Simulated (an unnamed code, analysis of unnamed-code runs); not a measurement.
## Migration in TiAl2O5 (Cmcm): V_O hop (2.9 Å), charge +2

How high is the barrier when O changes place in TiAl2O5 (Cmcm)? The case: V_O hop (2.9 Å), charge +2, in a cell of 64 host atoms with 1 O taken out.

Method: plane-wave PAW DFT, PBEsol; nudged elastic band between two relaxed defect structures at fixed charge in a uniform background, in the unnamed code.

### Step 1. The structure

The cell holds 63 atoms: 8 Ti, 16 Al and 39 O. Its edges and angles: a = 7.208 Å, b = 9.360 Å, c = 9.641 Å, α = 90.0°, β = 90.0°, γ = 90.0°. It derives from TiAl2O5 (space group Cmcm). Nearest the centre at fractional (0.500, 0.595, 0.816): Al37 at 1.30 Å, O55 at 1.46 Å, O48 at 2.30 Å, O16 at 2.30 Å, O62 at 2.32 Å, Al41 at 2.54 Å, Ti35 at 2.70 Å, Ti36 at 2.81 Å. The cell carries charge +2.

The cell's shortest repeat is 7.2 Å.

### Step 2. Relaxation of the start point, charge +2

The ends come first: from an unrelaxed start the top is counted from too high an energy, and the barrier comes out too low. Small random displacements break the symmetry of the ideal sites, so that the defect can distort if it gains by it. The charge of +2 is set by the electron count, and a uniform background keeps the cell neutral.

Input file qp2.start/input.yaml:

```yaml
crystal:
  lattice:
    - [7.20768884, 0.0, 0.0]
    - [0.0, 9.36046466, 0.0]
    - [0.0, 0.0, 9.64149422]
  atoms:
    - { symbol: Ti, position: [0.0, 0.68488545, 0.25] }
    - { symbol: Ti, position: [0.25, 0.18488545, 0.25] }
    - { symbol: Ti, position: [0.0, 0.31511455, 0.75] }
    - { symbol: Ti, position: [0.25, 0.81511455, 0.75] }
    - { symbol: Al, position: [0.0, 0.6407625, 0.94385021] }
    - { symbol: Al, position: [0.25, 0.1407625, 0.94385021] }
    - { symbol: Al, position: [0.0, 0.3592375, 0.05614979] }
    - { symbol: Al, position: [0.25, 0.8592375, 0.05614979] }
    - { symbol: Al, position: [0.0, 0.6407625, 0.55614979] }
    - { symbol: Al, position: [0.25, 0.1407625, 0.55614979] }
    - { symbol: Al, position: [0.0, 0.3592375, 0.44385021] }
    - { symbol: Al, position: [0.25, 0.8592375, 0.44385021] }
    - { symbol: O, position: [0.0, 0.81235059, 0.06674334] }
    - { symbol: O, position: [0.25, 0.31235059, 0.06674334] }
    - { symbol: O, position: [0.0, 0.18764941, 0.93325666] }
    - { symbol: O, position: [0.25, 0.68764941, 0.93325666] }
    - { symbol: O, position: [0.0, 0.18764941, 0.56674334] }
    - { symbol: O, position: [0.25, 0.68764941, 0.56674334] }
    - { symbol: O, position: [0.0, 0.81235059, 0.43325666] }
    - { symbol: O, position: [0.25, 0.31235059, 0.43325666] }
    - { symbol: O, position: [0.0, 0.5446787, 0.11760341] }
    - { symbol: O, position: [0.25, 0.0446787, 0.11760341] }
    - { symbol: O, position: [0.0, 0.4553213, 0.88239659] }
    - { symbol: O, position: [0.25, 0.9553213, 0.88239659] }
    - { symbol: O, position: [0.0, 0.2642156, 0.25] }
    - { symbol: O, position: [0.25, 0.7642156, 0.25] }
    - { symbol: O, position: [0.0, 0.7357844, 0.75] }
    - { symbol: O, position: [0.25, 0.2357844, 0.75] }
    - { symbol: O, position: [0.0, 0.5446787, 0.38239659] }
    - { symbol: O, position: [0.25, 0.0446787, 0.38239659] }
    - { symbol: O, position: [0.0, 0.4553213, 0.61760341] }
    - { symbol: O, position: [0.25, 0.9553213, 0.61760341] }
    - { symbol: Ti, position: [0.5, 0.68488545, 0.25] }
    - { symbol: Ti, position: [0.75, 0.18488545, 0.25] }
    - { symbol: Ti, position: [0.5, 0.31511455, 0.75] }
    - { symbol: Ti, position: [0.75, 0.81511455, 0.75] }
    - { symbol: Al, position: [0.5, 0.6407625, 0.94385021] }
    - { symbol: Al, position: [0.75, 0.1407625, 0.94385021] }
    - { symbol: Al, position: [0.5, 0.3592375, 0.05614979] }
    - { symbol: Al, position: [0.75, 0.8592375, 0.05614979] }
    - { symbol: Al, position: [0.5, 0.6407625, 0.55614979] }
    - { symbol: Al, position: [0.75, 0.1407625, 0.55614979] }
    - { symbol: Al, position: [0.5, 0.3592375, 0.44385021] }
    - { symbol: Al, position: [0.75, 0.8592375, 0.44385021] }
    - { symbol: O, position: [0.5, 0.81235059, 0.06674334] }
    - { symbol: O, position: [0.75, 0.31235059, 0.06674334] }
    - { symbol: O, position: [0.5, 0.18764941, 0.93325666] }
    - { symbol: O, position: [0.75, 0.68764941, 0.93325666] }
    - { symbol: O, position: [0.5, 0.18764941, 0.56674334] }
    - { symbol: O, position: [0.75, 0.68764941, 0.56674334] }
    - { symbol: O, position: [0.5, 0.81235059, 0.43325666] }
    - { symbol: O, position: [0.75, 0.31235059, 0.43325666] }
    - { symbol: O, position: [0.5, 0.5446787, 0.11760341] }
    - { symbol: O, position: [0.75, 0.0446787, 0.11760341] }
    - { symbol: O, position: [0.5, 0.4553213, 0.88239659] }
    - { symbol: O, position: [0.75, 0.9553213, 0.88239659] }
    - { symbol: O, position: [0.5, 0.2642156, 0.25] }
    - { symbol: O, position: [0.75, 0.7642156, 0.25] }
    - { symbol: O, position: [0.75, 0.2357844, 0.75] }
    - { symbol: O, position: [0.5, 0.5446787, 0.38239659] }
    - { symbol: O, position: [0.75, 0.0446787, 0.38239659] }
    - { symbol: O, position: [0.5, 0.4553213, 0.61760341] }
    - { symbol: O, position: [0.75, 0.9553213, 0.61760341] }
total_charge: 2
basis:
  ecutwfc: 420
  xc_grid: 2
hamiltonian:
  xc: pbesol
kpoints:
  mp_grid: { grid: [1, 1, 1] }
scf:
  occupations: { method: fixed }
  max_iter: 100
output:
  forces: true
relax:
  f_tol: 0.02
  max_steps: 70
  random_displacement: { amplitude: 0.03, seed: 6664 }
```

The run is started by

```sh
$ dft run input.yaml --threads 4 --pin off --max-ram 7536MiB --backend cpu --events-out ev --progress --plain --runs-dir out
```

Numbers of over 12 decimals in the logs are rounded to 6 here.

Output:

```text
[... repeated set-up lines and file paths are left out, and long positions are rounded to six places ...]
The last accepted step is kept in <dir> (removed where the run ends without a failure and the disk answers)
Engine: dft, aarch64-unknown-linux-gnu
Pseudopotentials: kind: paw
Pseudopotential: Ti, paw, valence charge 12, recommended cutoff 420 eV (normal), Ti.paw
Pseudopotential: Al, paw, valence charge 3, recommended cutoff 420 eV (normal), Al.paw
Pseudopotential: O, paw, valence charge 6, recommended cutoff 420 eV (normal), O.paw
Functional definition: PBEsol
  exchange = pbesol_x
  correlation = pbesol_c
Crystal: 63 atoms, lattice volume = 650.486 Å³
Basis set: ecut = 420 eV, 12695 PW (Γ), exchange–correlation on 100×128×144 points (8 copies of the dense FFT grid, shifted against one another)
Bands: 251, of which v1, the nominal top of the filled ones, is band 188 counted from 1 (187 counted from 0)
Symmetry: 1 space group operations
k-points: 1
Non-local potential: Ti, projectors of the file, l = 0: 3, l = 1: 2, l = 2: 3, l = 3: 1
Non-local potential: Al, projectors of the file, l = 0: 2, l = 1: 2, l = 2: 1
Non-local potential: O, projectors of the file, l = 0: 2, l = 1: 2, l = 2: 1
PAW form: soft (Blöchl's): semilocal exchange-correlation on the pseudo side does not see the compensation charge
PAW frozen core: Ti, regenerated for the run's functional, and the local potential with it (the file was generated under x = pbe(κ = 0.804, μ = 0.219515), c = pbe(β = 0.066725))
PAW frozen core: Al, regenerated for the run's functional, and the local potential with it (the file was generated under x = pbe(κ = 0.804, μ = 0.219515), c = pbe(β = 0.066725))
PAW frozen core: O, regenerated for the run's functional, and the local potential with it (the file was generated under x = pbe(κ = 0.804, μ = 0.219515), c = pbe(β = 0.066725))
PAW one-centre angular grid: Ti, 590 points (default); XC on 64 Gauss nodes
PAW one-centre angular grid: Al, 110 points (default); XC on 64 Gauss nodes
PAW one-centre angular grid: O, 110 points (default); XC on 64 Gauss nodes
Initial density: superposition of atomic densities (neutral atoms scaled as one to the charged cell's electrons: chi_scale 0, normalization atom), corrected by the library's trained network
Initial wavefunctions: pseudopotential atomic-orbital guess
Functional: x = pbesol(κ = 0.804, μ = 0.123457), c = pbesol(β = 0.046)
SCF iter   1: F=—  HF=-50165.184318 eV  |F-HF|=—  |Δ(HF+E_count)|=         —  Δρ=1.94e-2  dr2=7.41e0  ethr=1.77e-3  ⟨swp⟩=5.0  Hψ=772  notcnv=0  defer=61
preconditioner: auto → Resta (q_TF=auto, 2.490 Å⁻¹)  ε∞=5.3  [insulator: Δε(μ)=1.573 eV  Ē_g=12.394 eV  n_scr=160 (ndim 8)  ℏωp=25.7 eV  f_vac=0.052  ε∞_Penn≈5.3]
SCF iter   2: F=—  HF=-50163.922358 eV  |F-HF|=—  |Δ(HF+E_count)|=    1.26e0  Δρ=1.25e-2  dr2=2.08e0  ethr=1.77e-3  ⟨swp⟩=3.0  Hψ=268  notcnv=0  defer=60
SCF iter   3: F=—  HF=-50163.526234 eV  |F-HF|=—  |Δ(HF+E_count)|=   3.96e-1  Δρ=7.13e-3  dr2=8.22e-1  ethr=5.54e-4  ⟨swp⟩=3.0  Hψ=318  notcnv=0  defer=51
automatic band count: iteration 3 solves 243 bands in place of 251: the levels show a gap, and the empty bands left out lie too high to hold charge; the band table lists the bands solved (type scf.n_extra_bands for more)
SCF iter   4: F=—  HF=-50163.362929 eV  |F-HF|=—  |Δ(HF+E_count)|=   1.63e-1  Δρ=1.38e-2  dr2=4.41e0  ethr=2.19e-4  ⟨swp⟩=2.0  Hψ=325  notcnv=0  defer=53  recentre
SCF iter   5: F=—  HF=-50163.408224 eV  |F-HF|=—  |Δ(HF+E_count)|=   4.53e-2  Δρ=4.46e-3  dr2=4.09e-1  ethr=2.19e-4  ⟨swp⟩=4.0  Hψ=336  notcnv=0  defer=60
automatic band count: iteration 5 solves 251 bands in place of 243: the levels no longer show a gap clear of their residuals, so the SCF keeps every band
SCF iter   6: F=—  HF=-50163.385807 eV  |F-HF|=—  |Δ(HF+E_count)|=   2.24e-2  Δρ=3.42e-3  dr2=2.70e-1  ethr=1.09e-4  ⟨swp⟩=2.0  Hψ=261  notcnv=0  defer=61
SCF iter   7: F=—  HF=-50163.351012 eV  |F-HF|=—  |Δ(HF+E_count)|=   3.48e-2  Δρ=2.32e-3  dr2=1.27e-1  ethr=7.18e-5  ⟨swp⟩=2.0  Hψ=197  notcnv=0  defer=61
SCF iter   8: F=—  HF=-50163.341739 eV  |F-HF|=—  |Δ(HF+E_count)|=   9.27e-3  Δρ=1.81e-3  dr2=7.34e-2  ethr=3.37e-5  ⟨swp⟩=2.0  Hψ=196  notcnv=0  defer=61
SCF iter   9: F=—  HF=-50163.337322 eV  |F-HF|=—  |Δ(HF+E_count)|=   4.42e-3  Δρ=1.43e-3  dr2=5.05e-2  ethr=1.95e-5  ⟨swp⟩=2.0  Hψ=197  notcnv=0  defer=61
SCF iter  10: F=—  HF=-50163.330267 eV  |F-HF|=—  |Δ(HF+E_count)|=   7.05e-3  Δρ=6.42e-4  dr2=1.00e-2  ethr=1.34e-5  ⟨swp⟩=2.0  Hψ=197  notcnv=0  defer=61
SCF iter  11: F=—  HF=-50163.329251 eV  |F-HF|=—  |Δ(HF+E_count)|=   1.02e-3  Δρ=8.75e-4  dr2=8.49e-3  ethr=2.66e-6  ⟨swp⟩=3.0  Hψ=374  notcnv=0  defer=61
SCF iter  12: F=—  HF=-50163.328990 eV  |F-HF|=—  |Δ(HF+E_count)|=   2.61e-4  Δρ=5.99e-4  dr2=5.63e-3  ethr=2.26e-6  ⟨swp⟩=1.0  Hψ=251  notcnv=0  defer=56
SCF iter  13: F=—  HF=-50163.328784 eV  |F-HF|=—  |Δ(HF+E_count)|=   2.06e-4  Δρ=4.41e-4  dr2=3.51e-3  ethr=1.50e-6  ⟨swp⟩=1.0  Hψ=195  notcnv=0  defer=56
SCF iter  14: F=—  HF=-50163.328531 eV  |F-HF|=—  |Δ(HF+E_count)|=   2.54e-4  Δρ=1.31e-4  dr2=3.56e-4  ethr=9.34e-7  ⟨swp⟩=1.0  Hψ=195  notcnv=0  defer=56
SCF iter  15: F=-50163.328502 eV  HF=-50163.328508 eV  |F-HF|=6.27e-6  |Δ(HF+E_count)|=   2.28e-5  Δρ=2.72e-5  dr2=9.58e-6  ethr=2.66e-9  ⟨swp⟩=3.0  Hψ=754  notcnv=0
SCF 1 converged in 15 iterations: F = -50163.328502 eV  dr2 = 9.58e-6
  greatest PAW one-centre occupation: 0.999 electrons in one spin orbital (limit 2), on the Ti atom at site 34 (counted from 0), in its partial waves of l = 0
relax step   1: F+E_penalty+E_count = -50163.32850163 eV  Δ(F+E_penalty+E_count) = +0.000e0 eV  max|allowed force component| = 3.922e0 eV/Å  Δτ_max = 0.0000 Å  (15 SCF iters, dr2 threshold 1.00e-5 eV, accepted)
[... the SCF cycles and remarks between the steps are left out from here to the last step ...]
relax step   2: F+E_penalty+E_count = -50165.32875320 eV  Δ(F+E_penalty+E_count) = -2.000e0 eV  max|allowed force component| = 1.685e0 eV/Å  Δτ_max = 0.1569 Å  (8 SCF iters, dr2 threshold 1.00e-4 eV, accepted)
relax step   3: F+E_penalty+E_count = -50165.72006576 eV  Δ(F+E_penalty+E_count) = -3.913e-1 eV  max|allowed force component| = 1.185e0 eV/Å  Δτ_max = 0.2000 Å  (8 SCF iters, dr2 threshold 1.00e-4 eV, accepted)
relax step   4: F+E_penalty+E_count = -50166.21023915 eV  Δ(F+E_penalty+E_count) = -4.902e-1 eV  max|allowed force component| = 3.354e-1 eV/Å  Δτ_max = 0.0911 Å  (7 SCF iters, dr2 threshold 1.00e-4 eV, accepted)
relax step   5: F+E_penalty+E_count = -50166.23374041 eV  Δ(F+E_penalty+E_count) = -2.350e-2 eV  max|allowed force component| = 5.768e-2 eV/Å  Δτ_max = 0.0211 Å  (6 SCF iters, dr2 threshold 9.01e-6 eV, accepted)
relax step   6: F+E_penalty+E_count = -50166.23662071 eV  Δ(F+E_penalty+E_count) = -2.880e-3 eV  max|allowed force component| = 2.384e-2 eV/Å  Δτ_max = 0.0102 Å  (8 SCF iters, accepted)
SCF iter   1: F=—  HF=-50166.237075 eV  |F-HF|=—  |Δ(HF+E_count)|=         —  Δρ=2.59e-4  dr2=4.11e-4  ethr=1.33e-6  ⟨swp⟩=2.0  Hψ=417  notcnv=0  defer=53
automatic band count: iteration 1 solves 243 bands in place of 251: the levels show a gap, and the empty bands left out lie too high to hold charge; the band table lists the bands solved (type scf.n_extra_bands for more)
SCF iter   2: F=—  HF=-50166.236938 eV  |F-HF|=—  |Δ(HF+E_count)|=   1.38e-4  Δρ=1.36e-4  dr2=1.06e-4  ethr=1.09e-7  ⟨swp⟩=1.0  Hψ=251  notcnv=0  defer=51
SCF iter   3: F=—  HF=-50166.236924 eV  |F-HF|=—  |Δ(HF+E_count)|=   1.40e-5  Δρ=7.82e-5  dr2=4.43e-5  ethr=2.81e-8  ⟨swp⟩=2.0  Hψ=372  notcnv=0  defer=51
SCF iter   4: F=—  HF=-50166.236920 eV  |F-HF|=—  |Δ(HF+E_count)|=   4.06e-6  Δρ=2.10e-5  dr2=2.79e-6  ethr=1.18e-8  ⟨swp⟩=2.0  Hψ=366  notcnv=0  defer=51
SCF iter   5: F=—  HF=-50166.236919 eV  |F-HF|=—  |Δ(HF+E_count)|=   2.36e-7  Δρ=9.20e-6  dr2=5.25e-7  ethr=7.41e-10  ⟨swp⟩=2.0  Hψ=366  notcnv=0  defer=51
SCF iter   6: F=-50166.236919 eV  HF=-50166.236919 eV  |F-HF|=1.61e-8  |Δ(HF+E_count)|=   1.20e-8  Δρ=3.66e-6  dr2=9.43e-8  ethr=2.66e-11  ⟨swp⟩=4.0  Hψ=779  notcnv=0
SCF 7 converged in 6 iterations: F = -50166.236919 eV  dr2 = 9.43e-8
relax step   7: F+E_penalty+E_count = -50166.23691929 eV  Δ(F+E_penalty+E_count) = -2.986e-4 eV  max|allowed force component| = 6.441e-3 eV/Å  Δτ_max = 0.0037 Å  (6 SCF iters, accepted)
SCF converged after 6 iterations
Free energy (F): -50166.236919 eV
Harris-Foulkes:  -50166.236919 eV  (|F-HF|=1.61e-8)
Internal energy: -50166.236919 eV  (E = F + TS)
E sigma→0 (E₀):  -50166.236919 eV
Fermi energy:    6.719385 eV
--- Per-component energies (eV) ---
  E_band       = -1912.270544
  E_kinetic    = 9485.467227
  E_local      = -24748.918203  (includes V_loc(G=0)·N_el)
  E_nonlocal   = 2057.876255
  E_hartree    = 9607.732086
  E_xc         = -4274.005254
  E_vxc        = -5124.078178  (∫ρ·V_xc dr)
  E_paw        = -21390.081346  (= ΣΔE_a)
  E_vpaw       = -2798.177867  (= ΣTr[D̂ρ^β])
  E_aug_tail   = 0.097737  (compensation charges beyond the density's cutoff)
  E_ewald      = -20907.202948
  E_core_change = 2.797527  (= ΣΔE_core)
  E_smearing   = -0.000000  (= −TS)
  E_closure    = 0.000000  (closes the sum)
  E_deformation_potential = 33.765909  (in the stress; not in F)
  Σ components = -50166.236919   (vs F -50166.236919, Δ=0.00e0)
--- Forces (eV/Å), atoms counted from 1 ---
  atom   1  Ti    -0.00020555     0.00409377     0.00021617
  atom   2  Ti    -0.00128456    -0.00388819     0.00081349
  [... 1 atom left out ...]
  atom   4  Ti     0.00369358    -0.00260809     0.00014882
  [... 11 atoms left out ...]
  atom  16  O     -0.00105538     0.00235967    -0.00053911
  [... 18 atoms left out ...]
  atom  35  Ti     0.00027024     0.00228778    -0.00035325
  atom  36  Ti    -0.00365938    -0.00368103    -0.00051281
  atom  37  Al    -0.00015514    -0.00466999     0.00112603
  [... 3 atoms left out ...]
  atom  41  Al     0.00024852    -0.00588958    -0.00091157
  [... 6 atoms left out ...]
  atom  48  O      0.00041190     0.00116289    -0.00163962
  [... 4 atoms left out ...]
  atom  53  O      0.00113290    -0.00181974     0.00243524
  [... 1 atom left out ...]
  atom  55  O      0.00060757    -0.00128491     0.00011264
  [... 6 atoms left out ...]
  atom  62  O      0.00019192     0.00022063    -0.00066532
  [... 1 atom left out ...]
  max |Σ_I F_I| component: 1.25e-4 eV/Å
--- Relaxed structure (7 steps of the walk, 7 accepted, 0 SCFs on fresh bases) ---
  F+E_penalty+E_count = -50166.23691929 eV   max|allowed force component| = 6.441e-3 eV/Å
  atoms:
    - { symbol: Ti, position: [0.000532, 0.681759, 0.250133] }
    - { symbol: Ti, position: [0.248191, 0.186401, 0.250112] }
    [... 1 atom left out ...]
    - { symbol: Ti, position: [0.234208, 0.824511, 0.750108] }
    [... 11 atoms left out ...]
    - { symbol: O, position: [0.268517, 0.689835, 0.914736] }
    [... 18 atoms left out ...]
    - { symbol: Ti, position: [0.500535, 0.313839, 0.750133] }
    - { symbol: Ti, position: [0.766864, 0.824530, 0.750129] }
    - { symbol: Al, position: [0.500539, 0.627976, 0.960926] }
    [... 3 atoms left out ...]
    - { symbol: Al, position: [0.500516, 0.627975, 0.539345] }
    [... 6 atoms left out ...]
    - { symbol: O, position: [0.732582, 0.689877, 0.914813] }
    [... 4 atoms left out ...]
    - { symbol: O, position: [0.500455, 0.539472, 0.124309] }
    [... 1 atom left out ...]
    - { symbol: O, position: [0.500552, 0.453000, 0.884730] }
    [... 6 atoms left out ...]
    - { symbol: O, position: [0.500507, 0.452984, 0.615532] }
    [... 1 atom left out ...]
```

The job ended after 22 s (4 threads of Arm Neoverse V2, shared host; peak memory 0.78 GiB).

Step by step:

```
step  energy less that of the first step (eV)  largest force component (eV/Å)
   1                                   0.0000                          3.9223
   2                                  -2.0003                          1.6854
   3                                  -2.3916                          1.1852
   4                                  -2.8817                          0.3354
   5                                  -2.9052                          0.0577
   6                                  -2.9081                          0.0238
   7                                  -2.9084                          0.0064
```

The atoms that moved most (Å, from the sites as typed, ahead of the random displacement, the mean shift of all atoms taken out):

```
atom      dx      dy      dz  length
 O50  -0.130   0.021   0.180   0.223
 O16   0.130   0.021  -0.180   0.223
 O18   0.129   0.021   0.180   0.222
 O48  -0.129   0.021  -0.179   0.222
Al37   0.000  -0.120   0.163   0.202
Al41   0.000  -0.120  -0.163   0.202
Ti36   0.118   0.088   0.000   0.147
 Ti4  -0.118   0.088   0.000   0.147
```

Neighbours of O55 at the end:

```
atom  distance (Å)
Al37         1.795
Ti35         1.839
Al39         1.913
 O53         2.448
 O47         2.536
 O62         2.595
 O16         2.792
 O48         2.792
 O46         2.851
 O14         2.851
```

Read from the output:

```
free energy                                                                                       : -50166.2369 eV
largest move from the ideal geometry of this structure, a common shift of the far atoms taken out : 0.2255 Å
```

The relaxation gained 2.908 eV and ended with a largest force component of 0.0064 eV/Å.

[end of part 1 of 3]

[Logs are printed without paths, hosts, clocks, repeated set-up lines and the standing remarks that a program may print on its own settings, such as how far it seeks lower states.]

[Hosts, paths, dates, database ids (printed as entryN), source tags and the programs' standing remarks are cut or masked in the printed files.]
